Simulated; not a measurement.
# Collinear magnetic orders of MnRh

A self-consistent run ends on one state, which hangs on the start. Several orders of MnRh are therefore started and their energies compared.

Calculated with an electronic-structure code; PBEsol; plane-wave spin-polarised DFT, collinear, PAW, self-consistent single point; PAW set soft_1.

**1. Starting point**

The structure is cubic, space group Pm-3m (No. 221). Conventional cell: a = 3.044 Å, b = 3.044 Å, c = 3.044 Å, α = 90.00°, β = 90.00°, γ = 90.00°. Nearest to Mn lie 8 Rh at 2.64 Å. Nearest to Rh lie 8 Mn at 2.64 Å. Farther neighbours are not listed.

**2. Start 1: ferro +**

The first start has every moment pointing the same way.

Input file input.yaml:

```yaml
crystal:
  lattice:
    - [3.044, 0.0, 0.0]
    - [0.0, 3.044, 0.0]
    - [0.0, 0.0, 3.044]
  atoms:
    - { symbol: Mn, position: [0.0, 0.0, 0.0], spin: 3.5 }
    - { symbol: Rh, position: [0.5, 0.5, 0.5] }
magnetization:
  spin_polarized: true
kpoints:
  mp_grid: { grid: [14, 14, 14] }
hamiltonian:
  xc: pbesol
  pseudopotentials: { kind: paw, paw: { folder: soft_1 }, xc_functional: pbe }
scf:
  occupations: { method: fermi_dirac, width: 0.1 }
  lower_state_search: "off"
checkpoint:
  write: ground.run
  compress: false
  write_wavefunctions: false
  write_every: 100000
output:
  write_density: true
  write_potential: true
  elf: true
  volumetric_format: npy
```

Run with:

```bash
$ dft run input.yaml --threads 4 --pin off --max-ram 8192MiB --backend cpu --events-out ev --progress --plain --runs-dir out
```

Numbers of over 12 decimals in the logs are rounded to 6 here.

The log of the run:

```text
Engine: dft, aarch64-unknown-linux-gnu
Pseudopotentials: kind: paw
Pseudopotential: Mn, paw, valence charge 15, recommended cutoff 420 eV (normal), soft_1/Mn.paw
Pseudopotential: Rh, paw, valence charge 17, recommended cutoff 420 eV (normal), soft_1/Rh.paw
Functional definition: PBEsol
  exchange = pbesol_x
  correlation = pbesol_c
Crystal: 2 atoms, lattice volume = 28.206 Å³
Basis set: ecut = 420 eV, 515 PW (Γ)
Bands: 22, of which v1, the nominal top of the filled ones, is band 16 counted from 1 (15 counted from 0)
Symmetry: 48 space group operations
Space group: Pm-3m (ITA 221), of the structure as read, at distance tolerance 3.0e-5 Å
Magnetic group: BNS 221.92 (UNI 1594), of the structure as read, at distance tolerance 3.0e-5 Å
k-points: 120 of 2744
Non-local potential: Mn, projectors of the file, l = 0: 3, l = 1: 2, l = 2: 3, l = 3: 1
Non-local potential: Rh, projectors of the file, l = 0: 3, l = 1: 2, l = 2: 2, l = 3: 1
PAW form: soft (Blöchl's): semilocal exchange-correlation on the pseudo side does not see the compensation charge
PAW frozen core: Mn, regenerated for the run's functional, and the local potential with it (the file was generated under x = pbe(κ = 0.804, μ = 0.219515), c = pbe(β = 0.066725))
PAW frozen core: Rh, regenerated for the run's functional, and the local potential with it (the file was generated under x = pbe(κ = 0.804, μ = 0.219515), c = pbe(β = 0.066725))
PAW one-centre angular grid: Mn, 590 points (default); XC on 64 Gauss nodes
PAW one-centre angular grid: Rh, 590 points (default); XC on 64 Gauss nodes
Initial density: superposition of atomic densities (chi_scale 0.1, normalization cell)
Starting moments: Σ|m| = 3.5 μB on 1 of 2 sites
Initial wavefunctions: pseudopotential atomic-orbital guess
Functional: x = pbesol(κ = 0.804, μ = 0.123457), c = pbesol(β = 0.046)
SCF iter   1: F=—  HF=-10209.101994 eV  |F-HF|=—  |Δ(HF+E_count)|=         —  Δρ=1.25e-1 (↑8.09e-2 ↓1.25e-1)  dr2=1.69e1  dr2_m=1.64e-1  M=3.282 μB ∫|m|=3.297 μB  β_m=0.30  ethr=3.10e-3  ⟨swp⟩=4.1  Hψ=19246  notcnv=0
preconditioner: auto → none  [metal: Δε(μ)=0.015 eV  Ē_g=7.334 eV  σ=0.100 eV  W_gap=0.04  n_scr=6 (ndim 8)  ℏωp=28.0 eV  f_vac=0.000  D(μ)=2.72/eV (n_scr^D=32)  sad-step TF]
SCF iter   2: F=—  HF=-10207.972803 eV  |F-HF|=—  |Δ(HF+E_count)|=    1.13e0  Δρ=5.66e-2 (↑5.50e-2 ↓5.66e-2)  dr2=2.87e0  dr2_m=8.88e-2  M=3.880 μB ∫|m|=3.894 μB  β_m=0.30  ethr=3.10e-3  ⟨swp⟩=2.3  Hψ=11795  notcnv=0
SCF iter   3: F=—  HF=-10207.619796 eV  |F-HF|=—  |Δ(HF+E_count)|=   3.53e-1  Δρ=2.83e-2 (↑2.83e-2 ↓2.62e-2)  dr2=2.08e-1  dr2_m=1.45e-1  M=3.989 μB ∫|m|=4.007 μB  β_m=0.30  ethr=3.10e-3  ⟨swp⟩=2.4  Hψ=10498  notcnv=0  defer=1
SCF iter   4: F=—  HF=-10207.628381 eV  |F-HF|=—  |Δ(HF+E_count)|=   8.58e-3  Δρ=2.09e-2 (↑2.09e-2 ↓1.91e-2)  dr2=1.15e-2  dr2_m=9.51e-2  M=4.036 μB ∫|m|=4.059 μB  β_m=0.30  ethr=6.51e-4  ⟨swp⟩=1.7  Hψ=6995  notcnv=0  defer=1
Mixer restart at iter 4: flushing history
spin-set hold released at iteration 4 (the charge has settled, or the pull on large starting moments outlasts its swing): the magnetisation degrees of freedom join the quasi-Newton model from the next iteration; the mixer history was flushed
SCF iter   5: F=—  HF=-10207.645888 eV  |F-HF|=—  |Δ(HF+E_count)|=   1.75e-2  Δρ=1.51e-2 (↑1.51e-2 ↓1.51e-2)  dr2=8.23e-3  dr2_m=5.49e-2  M=4.054 μB ∫|m|=4.082 μB  β_m=0.65  ethr=3.60e-5  ⟨swp⟩=1.2  Hψ=5600  notcnv=0  defer=1
SCF iter   6: F=—  HF=-10207.833321 eV  |F-HF|=—  |Δ(HF+E_count)|=   1.87e-1  Δρ=3.98e-2 (↑3.36e-2 ↓3.98e-2)  dr2=1.97e0  dr2_m=5.48e-3  M=4.028 μB ∫|m|=4.076 μB  β_m=0.35  ethr=2.57e-5  ⟨swp⟩=2.2  Hψ=10638  notcnv=0  defer=1  recentre
SCF iter   7: F=—  HF=-10207.669897 eV  |F-HF|=—  |Δ(HF+E_count)|=   1.63e-1  Δρ=1.87e-3 (↑1.85e-3 ↓1.87e-3)  dr2=2.71e-4  dr2_m=8.08e-4  M=4.089 μB ∫|m|=4.132 μB  β_m=0.51  ethr=2.57e-5  ⟨swp⟩=2.0  Hψ=12362  notcnv=0
SCF iter   8: F=—  HF=-10207.670201 eV  |F-HF|=—  |Δ(HF+E_count)|=   3.04e-4  Δρ=6.88e-4 (↑4.74e-4 ↓6.88e-4)  dr2=1.07e-4  dr2_m=4.86e-5  M=4.090 μB ∫|m|=4.136 μB  β_m=0.61  ethr=8.47e-7  ⟨swp⟩=2.2  Hψ=8067  notcnv=0
SCF iter   9: F=—  HF=-10207.670249 eV  |F-HF|=—  |Δ(HF+E_count)|=   4.83e-5  Δρ=4.23e-4 (↑4.23e-4 ↓2.60e-4)  dr2=5.98e-5  dr2_m=1.57e-5  M=4.090 μB ∫|m|=4.138 μB  β_m=0.55  ethr=3.35e-7  ⟨swp⟩=2.0  Hψ=8224  notcnv=0
SCF iter  10: F=—  HF=-10207.670250 eV  |F-HF|=—  |Δ(HF+E_count)|=   5.69e-7  Δρ=2.80e-4 (↑9.06e-5 ↓2.80e-4)  dr2=2.35e-5  dr2_m=7.87e-6  M=4.090 μB ∫|m|=4.137 μB  β_m=0.69  ethr=1.87e-7  ⟨swp⟩=2.3  Hψ=7699  notcnv=0
SCF iter  11: F=—  HF=-10207.670252 eV  |F-HF|=—  |Δ(HF+E_count)|=   1.78e-6  Δρ=5.14e-5 (↑5.14e-5 ↓1.84e-5)  dr2=5.41e-7  dr2_m=2.94e-7  M=4.090 μB ∫|m|=4.138 μB  β_m=0.85  ethr=7.34e-8  ⟨swp⟩=1.5  Hψ=6381  notcnv=0
SCF iter  12: F=—  HF=-10207.670252 eV  |F-HF|=—  |Δ(HF+E_count)|=   1.32e-7  Δρ=1.42e-5 (↑1.35e-5 ↓1.42e-5)  dr2=2.46e-7  dr2_m=8.40e-9  M=4.090 μB ∫|m|=4.138 μB  β_m=0.91  ethr=3.13e-10  ⟨swp⟩=2.6  Hψ=12810  notcnv=0
SCF iter  13: F=-10207.670252 eV  HF=-10207.670252 eV  |F-HF|=1.37e-9  |Δ(HF+E_count)|=   1.55e-8  Δρ=1.55e-6 (↑1.08e-6 ↓1.55e-6)  dr2=1.63e-9  dr2_m=1.31e-10  M=4.090 μB ∫|m|=4.138 μB  ethr=3.13e-10  ⟨swp⟩=1.0  Hψ=11520  notcnv=0
SCF 1 converged in 13 iterations: F = -10207.670252 eV  dr2 = 1.63e-9
  greatest PAW one-centre occupation: 1.000 electrons in one spin orbital (limit 2), on the Mn atom at site 0 (counted from 0), in its partial waves of l = 0
SCF converged after 13 iterations
Magnetization: 4.0897 μB (18.0448 up, 13.9552 down)
Absolute magnetization: 4.1380 μB (∫|ρ↑−ρ↓|, with the PAW one-centre terms)
Spin contamination: 0.1142 ħ² per cell (⟨S²⟩ above its minimum at these occupations)
Per-site moments (μB) at R_I (Å): [(3.463493, 1.087425), (0.515066, 1.087425)]
Free energy (F): -10207.670252 eV
Harris-Foulkes:  -10207.670252 eV  (|F-HF|=1.37e-9)
Internal energy: -10207.617181 eV  (E = F + TS)
E sigma→0 (E₀):  -10207.643716 eV
Entropy (-TS):   -0.053071 eV (-26.535 meV/atom)
Fermi energy:    18.148525 eV
--- Per-component energies (eV) ---
  E_band       = -337.590361
  E_kinetic    = 851.224109
  E_local      = -3593.593802  (includes V_loc(G=0)·N_el)
  E_nonlocal   = 761.130110
  E_hartree    = 1335.531933
  E_xc         = -307.673763
  E_vxc        = -390.025768  (∫ρ·V_xc dr)
  E_paw        = -4837.911693  (= ΣΔE_a)
  E_vpaw       = -637.390155  (= ΣTr[D̂ρ^β])
  E_aug_tail   = 0.000240  (compensation charges beyond the density's cutoff)
  E_ewald      = -4416.770166
  E_core_change = 0.445851  (= ΣΔE_core)
  E_smearing   = -0.053071  (= −TS)
  E_closure    = 0.000000  (closes the sum)
  Σ components = -10207.670252   (vs F -10207.670252, Δ=0.00e0)
--- Band table (eV; the first three rows and the last of 240) ---
  k-point 0 ↑: bands = [... 12 lower, 15.5085, 15.5085, 17.0647, 17.0647, 18.4252, 18.4252, 18.4252, 26.6114, ... 2 higher]
  k-point 1 ↑: bands = [... 12 lower, 15.5075, 15.5405, 17.0074, 17.0872, 18.3045, 18.3045, 18.3858, 26.0877, ... 2 higher]
  k-point 2 ↑: bands = [... 12 lower, 15.5085, 15.6350, 16.8394, 17.1526, 17.9849, 17.9849, 18.2705, 24.8576, ... 2 higher]
  k-point 119 ↓: bands = [... 12 lower, 17.3559, 17.3559, 18.5259, 18.5259, 20.7797, 20.7797, 27.2432, 27.2616, ... 2 higher]
```

Wall time 3.2 s (4 threads of Arm Neoverse V2, shared host); peak memory 0.38 GiB; 12 s of CPU time.

Site moment by atom:

```
atom  site moment (μB)
 Mn1              3.46
 Rh2              0.52
```

The run ends ferromagnetic, with moments up to 3.46 μB.

Spin density in the ac plane at fractional y = 0.000, with atoms of Mn within 0.2 Å of it.

Ten even steps from '0' (0.0 e/Å³) to '9' (7.8 e/Å³):
```
7631000000000136
3310000000000013
1100000000000001
0000000000000000
0000000000000000
0000000000000000
0000000000000000
0000000000000000
0000000000000000
0000000000000000
0000000000000000
0000000000000000
1100000000000001
3310000000000013
7631000000000136
9731000000000137
```
Columns run along a (3.0 Å), rows up along c (3.0 Å). Atoms in or near the plane, at fractional coordinates: Mn at (0.00, 0.00).

Valence density in the ac plane at fractional y = 0.000, with atoms of Mn within 0.2 Å of it. It is the smooth field of the valence electrons, not physical close to the nuclei.

Ten steps, logarithmic in the rise over the least value, from '_' (0 e/Å³) to '@' (31 e/Å³):
```
@@@@##++--..__________..--++##@@
%%##**==::______________::==**##
++++==::..______________..::==++
----::..__________________..::--
....__________________________..
________________________________
________________________________
________________________________
________________________________
________________________________
....__________________________..
----::..__________________..::--
++++==::..______________..::==++
%%##**==::______________::==**##
@@@@##++--..__________..--++##@@
@@@@%%++--..__________..--++%%@@
```
Columns run along a (3.0 Å), rows up along c (3.0 Å). Atoms in or near the plane, at fractional coordinates: Mn at (0.00, 0.00).

ELF in the ac plane at fractional y = 0.000, with atoms of Mn within 0.2 Å of it. It is the smooth field of the valence electrons, not physical close to the nuclei.

Ten even steps from '_' (0.14) to '@' (0.81):
```
@@%%##==::____......____::==##%%
####++--..____..::..____..--++##
++==--..____..::::::..____..--==
::::..____..::::::::::..____..::
________..::::::::::::::..______
______..::::::::::::::::::..____
__....::::::::::::::::::::::....
....::::::::::::::::::::::::::..
__....::::::::::::::::::::::....
______..::::::::::::::::::..____
________..::::::::::::::..______
::::..____..::::::::::..____..::
++==--..____..::::::..____..--==
####++--..____..::..____..--++##
@@%%##==::____......____::==##%%
@@@@##++::______..______::++##@@
```
Columns run along a (3.0 Å), rows up along c (3.0 Å). Atoms in or near the plane, at fractional coordinates: Mn at (0.00, 0.00).

**3. Start 2: antiferro q=(1/2,1/2,1/2) +−**

Wavevectors q are in fractions of the reciprocal vectors of the first cell as typed.

Now an order with opposed moments, at the same cutoff and smearing.

The cell is doubled to 4 atoms to hold this order.

input.yaml, the sections that differ from step 2:

```yaml
crystal:
  lattice:
    - [6.088, 0.0, 0.0]
    - [3.044, 3.044, 0.0]
    - [3.044, 0.0, 3.044]
  atoms:
    - { symbol: Mn, position: [0.0, 0.0, 0.0], spin: 3.5 }
    - { symbol: Mn, position: [0.5, 0.0, 0.0], spin: -3.5 }
    - { symbol: Rh, position: [0.75, 0.5, 0.5] }
    - { symbol: Rh, position: [0.25, 0.5, 0.5] }
kpoints:
  mp_grid: { grid: [7, 14, 14] }
# magnetization, hamiltonian, scf, checkpoint: as in step 2
# output: removed
```

The log of the run:

```text
[...]
Crystal: 4 atoms, lattice volume = 56.411 Å³
Basis set: ecut = 420 eV, 1067 PW (Γ)
Bands: 43, of which v1, the nominal top of the filled ones, is band 32 counted from 1 (31 counted from 0)
Symmetry: 48 space group operations
[...]
k-points: 60 of 1372
[...]
Starting moments: Σ|m| = 7 μB on 2 of 4 sites
Starting magnetic order: antiferromagnet; a translation exchanges its spin sublattices: spin-degenerate at every k-point
[...]
the translation (0.5, 0, 0) carries every atom to within crystal.symmetry.tolerance of an atom of its element with the starting moment reversed, but both spin channels are solved: the dense FFT box has an odd point count along it
SCF iter   1: F=—  HF=-20418.297633 eV  |F-HF|=—  |Δ(HF+E_count)|=         —  Δρ=1.06e-1 (↑1.06e-1 ↓1.06e-1)  dr2=3.47e1  dr2_m=2.83e-1  M=-0.000 μB ∫|m|=6.004 μB  β_m=0.30  ethr=3.10e-3  ⟨swp⟩=4.9  Hψ=16220  notcnv=0  defer=30
[...]
spin=Collinear: Kerker preconditioning applied to the charge; magnetization (m = ρ↑ − ρ↓) channel mixes plain (no charge-response kernel on spin).
SCF iter   2: F=—  HF=-20415.994566 eV  |F-HF|=—  |Δ(HF+E_count)|=    2.30e0  Δρ=5.79e-2 (↑5.79e-2 ↓5.79e-2)  dr2=7.09e0  dr2_m=2.15e-2  M=-0.000 μB ∫|m|=6.881 μB  β_m=0.30  ethr=3.10e-3  ⟨swp⟩=2.6  Hψ=10505  notcnv=0  defer=110
[...]
SCF iter  13: F=-20415.219162 eV  HF=-20415.219162 eV  |F-HF|=4.37e-8  |Δ(HF+E_count)|=   3.05e-8  Δρ=5.12e-6 (↑3.81e-6 ↓5.12e-6)  dr2=4.52e-8  dr2_m=1.23e-9  M=0.000 μB ∫|m|=7.393 μB  ethr=1.56e-10  ⟨swp⟩=1.3  Hψ=10878  notcnv=0
SCF 1 converged in 13 iterations: F = -20415.219162 eV  dr2 = 4.52e-8
[...]
SCF converged after 13 iterations
Magnetization: 0.0000 μB (32.0000 up, 32.0000 down)
Absolute magnetization: 7.4147 μB (∫|ρ↑−ρ↓|, with the PAW one-centre terms)
[...]
Per-site moments (μB) at R_I (Å): [(3.489840, 1.087425), (-3.489832, 1.087425), (1.7780552330432868e-5, 1.087425), (1.7780552330404347e-5, 1.087425)]
Free energy (F): -20415.219162 eV
[...]
Internal energy: -20415.056366 eV  (E = F + TS)
E sigma→0 (E₀):  -20415.137764 eV
Entropy (-TS):   -0.162796 eV (-40.699 meV/atom)
Fermi energy:    18.115312 eV
[...]
```

The job ended after 4.5 s (4 threads; peak memory 0.49 GiB; 17 s of CPU time).

Site moment by atom:

```
atom  site moment (μB)
 Mn1              3.49
 Mn2             -3.49
 Rh3              0.00
 Rh4              0.00
```

The run ends antiferromagnetic, with moments up to 3.49 μB, 30.3 meV an atom above the first run in free energy.

(Part 1 of 2 ends here.)

[Logs and program files are shortened in this print: banners, set-up blocks, solver, clock and traceback lines can be left out without a mark of their own.]

[Logs are printed without paths, hosts, clocks, repeated set-up lines and the standing remarks that a program may print on its own settings, such as how far it seeks lower states.]

[Hosts, paths, dates, database ids (printed as entryN), source tags and the programs' standing remarks are cut or masked in the printed files.]

[Where a cell is said to come from a database of computed structures, the database is the Materials Project.]
